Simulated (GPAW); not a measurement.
# Angle-resolved view of monolayer T-TaS2, part 3 of 3

Aim: the bands that angle-resolved photoemission would see on monolayer T-TaS2, and the vacuum level. The plain 1×1 cell leaves out the charge-density wave that the real sheet forms. Spin–orbit coupling is left out of the bands unless a step names it.

GPAW 26.7.0; DFT, PBEsol, PAW datasets of GPAW, plane waves, scalar-relativistic.

So far, work function, upper face (eV): step 2 (relaxation) 4.91.

## (3) Bands by layer (continued)

Peaks of A(k,E) at the labelled points: for each region the eleven nearest the zero at most, each over 6 % of that point's highest, and the highest may be left out; weight and spread sum the levels within three half widths or 0.3 eV, so near peaks share levels. Peaks of the spectral function, the first 40 of 58 rows:

| point | weight on | E (eV) | A (1/eV) | weight near the peak | rms spread of levels (eV) |
| --- | --- | --- | --- | --- | --- |
| K | total | -5.4 | 8.651 | 6 | 0.072 |
| K | total | -3.6 | 8.679 | 6 | 0.072 |
| K | total | 1.62 | 7.293 | 6 | 0.156 |
| K | total | 4.4 | 6.423 | 4 | 0 |
| K | top | -5.42 | 2.617 | 1.829 | 0.074 |
| K | top | -3.58 | 2.824 | 1.991 | 0.075 |
| K | top | 1.64 | 1.351 | 0.959 | 0.124 |
| K | top | 4.4 | 1.515 | 0.945 | 0 |
| K | middle | -5.4 | 1.503 | 1.002 | 0.063 |
| K | middle | -3.64 | 1.95 | 1.231 | 0.033 |
| K | middle | 1.62 | 3.552 | 3.14 | 0.162 |
| K | middle | 4.4 | 2.241 | 1.392 | 0 |
| Γ | total | -6.32 | 3.253 | 2 | 0 |
| Γ | total | -3.96 | 6.504 | 4 | 0 |
| Γ | total | -2.66 | 3.469 | 2 | 0 |
| Γ | total | -0.74 | 6.91 | 4 | 0 |
| Γ | total | 0.06 | 7.565 | 6 | 0.169 |
| Γ | total | 4.1 | 7.426 | 6 | 0.17 |
| Γ | total | 4.42 | 5.626 | 8 | 0.285 |
| Γ | top | -6.32 | 0.824 | 0.508 | 0 |
| Γ | top | -3.96 | 1.291 | 0.785 | 0 |
| Γ | top | -2.66 | 1.052 | 0.618 | 0 |
| Γ | top | -0.76 | 2.57 | 1.563 | 0 |
| Γ | top | 0.06 | 1.024 | 0.961 | 0.177 |
| Γ | top | 0.38 | 1.141 | 0.961 | 0.177 |
| Γ | top | 4.1 | 2.518 | 2.044 | 0.17 |
| Γ | top | 4.42 | 1.913 | 2.712 | 0.284 |
| Γ | middle | -6.32 | 1.337 | 0.827 | 0 |
| Γ | middle | -3.96 | 2.512 | 1.56 | 0 |
| Γ | middle | -2.66 | 0.603 | 0.323 | 0 |
| Γ | middle | -0.72 | 0.567 | 0.197 | 0 |
| Γ | middle | 0.04 | 3.644 | 2.566 | 0.128 |
| Γ | middle | 4.08 | 1.718 | 1.124 | 0.097 |
| M | total | -6.88 | 3.273 | 2 | 0 |
| M | total | -4.88 | 3.833 | 4 | 0.258 |
| M | total | -4.38 | 4.295 | 6 | 0.385 |
| M | total | -3.98 | 4.088 | 4 | 0.213 |
| M | total | -2.84 | 3.596 | 2 | 0 |
| M | total | -2 | 3.607 | 2 | 0 |
| M | total | -1.14 | 3.46 | 2 | 0 |

From the Fermi level. Planar mean, electrostatic potential against z:

| z (Å) | planar mean, electrostatic potential (eV) |
| --- | --- |
| 0.0 | 5.06 |
| 0.5 | 5.06 |
| 1.0 | 5.06 |
| 1.5 | 5.06 |
| 2.0 | 5.06 |
| 2.5 | 5.06 |
| 3.0 | 5.06 |
| 3.5 | 5.06 |
| 4.0 | 5.06 |
| 4.5 | 5.06 |
| 5.0 | 5.04 |
| 5.5 | 4.97 |
| 6.0 | 4.61 |
| 6.5 | 2.80 |
| 7.0 | -5.15 |
| 7.5 | -16.9 |
| 8.0 | -7.48 |
| 8.5 | -12.8 |
| 9.0 | -21.0 |
| 9.5 | -11.1 |
| 10.0 | -8.26 |
| 10.5 | -16.8 |
| 11.0 | -3.36 |
| 11.5 | 3.25 |
| 12.0 | 4.70 |
| 12.5 | 4.99 |
| 13.0 | 5.05 |
| 13.5 | 5.06 |
| 14.0 | 5.06 |
| 14.5 | 5.06 |
| 15.0 | 5.06 |
| 15.5 | 5.06 |
| 16.0 | 5.06 |
| 16.5 | 5.06 |
| 17.0 | 5.06 |
| 17.5 | 5.06 |

The DOS has structure finer than the step of the table below, so its rows give means over 0.5 eV, whole bins alone (the curve runs from -16.1 to 5.05 eV). Peaks (eV: height): -13.15: 5.26, -5.05: 4.35, -4.25: 4.27, -3.95: 6.65, -2.65: 3.41, 2.25: 3.22, 2.75: 2.97.

The DOS by E, zero at the Fermi level; means over each step:

E (eV), DOS (states/eV/cell) and a bar:
```
    -15.5       0.00 
    -15.0       0.08 #
    -14.5       0.48 ###
    -14.0       0.62 ####
    -13.5       1.98 #############
    -13.0       3.93 ##########################
    -12.5       0.91 ######
    -12.0       0.00 
    -11.5       0.00 
    -11.0       0.00 
    -10.5       0.00 
    -10.0       0.00 
     -9.5       0.00 
     -9.0       0.00 
     -8.5       0.00 
     -8.0       0.00 
     -7.5       0.00 
     -7.0       0.19 #
     -6.5       0.84 ######
     -6.0       1.56 ##########
     -5.5       2.21 ##############
     -5.0       2.98 ###################
     -4.5       2.30 ###############
     -4.0       4.59 ##############################
     -3.5       2.35 ###############
     -3.0       1.88 ############
     -2.5       2.64 #################
     -2.0       1.91 ############
     -1.5       0.40 ###
     -1.0       0.57 ####
     -0.5       1.13 #######
      0.0       1.55 ##########
      0.5       1.12 #######
      1.0       1.73 ###########
      1.5       1.64 ###########
      2.0       1.49 ##########
      2.5       2.13 ##############
      3.0       0.89 ######
      3.5       2.28 ###############
      4.0       2.17 ##############
      4.5       1.50 ##########
```

Electrostatic potential energy averaged over the atom's compensation charge by atom:

| atom | electrostatic potential energy averaged over the atom's compensation charge (eV) |
| --- | --- |
| S1 | -188 |
| Ta2 | -93 |
| S3 | -188 |

States with weight above 0.08 nearest the zero at K of the zone, within the window kept, -6.9 to 4.5 eV (levels that the program groups as degenerate share a row):

| E (eV) | weight, total | weight, top | weight, middle | spin |
| --- | --- | --- | --- | --- |
| -3.64 | 2.00 | 0.58 | 0.58 | down |
| -3.64 | 2.00 | 0.58 | 0.58 | up |
| -3.48 | 1.00 | 0.41 | 0.03 | down |
| -3.48 | 1.00 | 0.41 | 0.03 | up |
| 1.31 | 1.00 | 0.08 | 0.64 | down |
| 1.31 | 1.00 | 0.08 | 0.64 | up |
| 1.64 | 2.00 | 0.40 | 0.93 | down |
| 1.64 | 2.00 | 0.40 | 0.93 | up |
| 4.40 | 2.00 | 0.47 | 0.70 | down |
| 4.40 | 2.00 | 0.47 | 0.70 | up |

States with weight above 0.08 nearest the zero at Γ of the zone, within the window kept, -6.9 to 4.5 eV (levels that the program groups as degenerate share a row):

| E (eV) | weight, total | weight, top | weight, middle | spin |
| --- | --- | --- | --- | --- |
| -3.95 | 2.00 | 0.39 | 0.78 | down |
| -3.95 | 2.00 | 0.39 | 0.78 | up |
| -2.66 | 1.00 | 0.31 | 0.16 | down |
| -2.66 | 1.00 | 0.31 | 0.16 | up |
| -0.75 | 2.00 | 0.78 | 0.10 | down |
| -0.75 | 2.00 | 0.78 | 0.10 | up |
| 0.04 | 2.00 | 0.20 | 1.09 | down |
| 0.04 | 2.00 | 0.20 | 1.09 | up |
| 0.40 | 1.00 | 0.28 | 0.19 | down |
| 0.40 | 1.00 | 0.28 | 0.19 | up |

States with weight above 0.08 nearest the zero at M of the zone, within the window kept, -6.9 to 4.5 eV (levels that the program groups as degenerate share a row):

| E (eV) | weight, total | weight, top | weight, middle | spin |
| --- | --- | --- | --- | --- |
| -2.85 | 1.00 | 0.31 | 0.22 | down |
| -2.85 | 1.00 | 0.31 | 0.22 | up |
| -2.00 | 1.00 | 0.37 | 0.08 | down |
| -2.00 | 1.00 | 0.37 | 0.08 | up |
| -1.14 | 1.00 | 0.24 | 0.30 | down |
| -1.14 | 1.00 | 0.24 | 0.30 | up |
| 2.44 | 1.00 | 0.02 | 0.84 | down |
| 2.44 | 1.00 | 0.02 | 0.84 | up |
| 3.01 | 1.00 | 0.06 | 0.71 | down |
| 3.01 | 1.00 | 0.06 | 0.71 | up |

The largest force component on a free atom is 0.165 eV/Å, so the geometry isn't quite at rest for these settings. The work function differs by 0.16 eV from that of the relaxation's coarser mesh, a measure of the mesh error. The starting moments died away, so the state found is non-magnetic.

## (4) Results

| Property | Result |
| --- | --- |
| work function | 5.06 eV |

What this shows: The Fermi level of monolayer T-TaS2 lies 5.06 eV below the vacuum. This material forms a charge-density wave below an ordering temperature, which the 1×1 cell can't hold. The k-mesh is coarse for a metal, so the DOS at the Fermi level and fine peaks carry mesh artefacts. The in-plane lattice is the parent's, not this functional's own. Small or evenly spaced maxima in the DOS and spectra can be ripples of the k-mesh. Spin–orbit coupling is left out, which matters for the heavy atoms here.

Run times and hardware (GPAW, PBEsol, TaS2, 3 atoms, cutoff 420 eV), all on 4 MPI ranks of Intel Xeon Platinum 8488C (Sapphire Rapids), shared host:

| run | k-mesh | wall time |
| --- | --- | --- |
| relaxation | 6×6×1 | 45 s |
| SCF and bands | 12×12×1 | 76 s |

[Logs are printed without paths, hosts, clocks, repeated set-up lines and the standing remarks that a program may print on its own settings, such as how far it seeks lower states.]

[Hosts, paths, dates, database ids (printed as entryN), source tags and the programs' standing remarks are cut or masked in the printed files.]

[Maps of the electrostatic potential energy from the unnamed code leave out the sawtooth potential of an applied field or a dipole correction, so their vacuum need not be flat; work functions include it.]
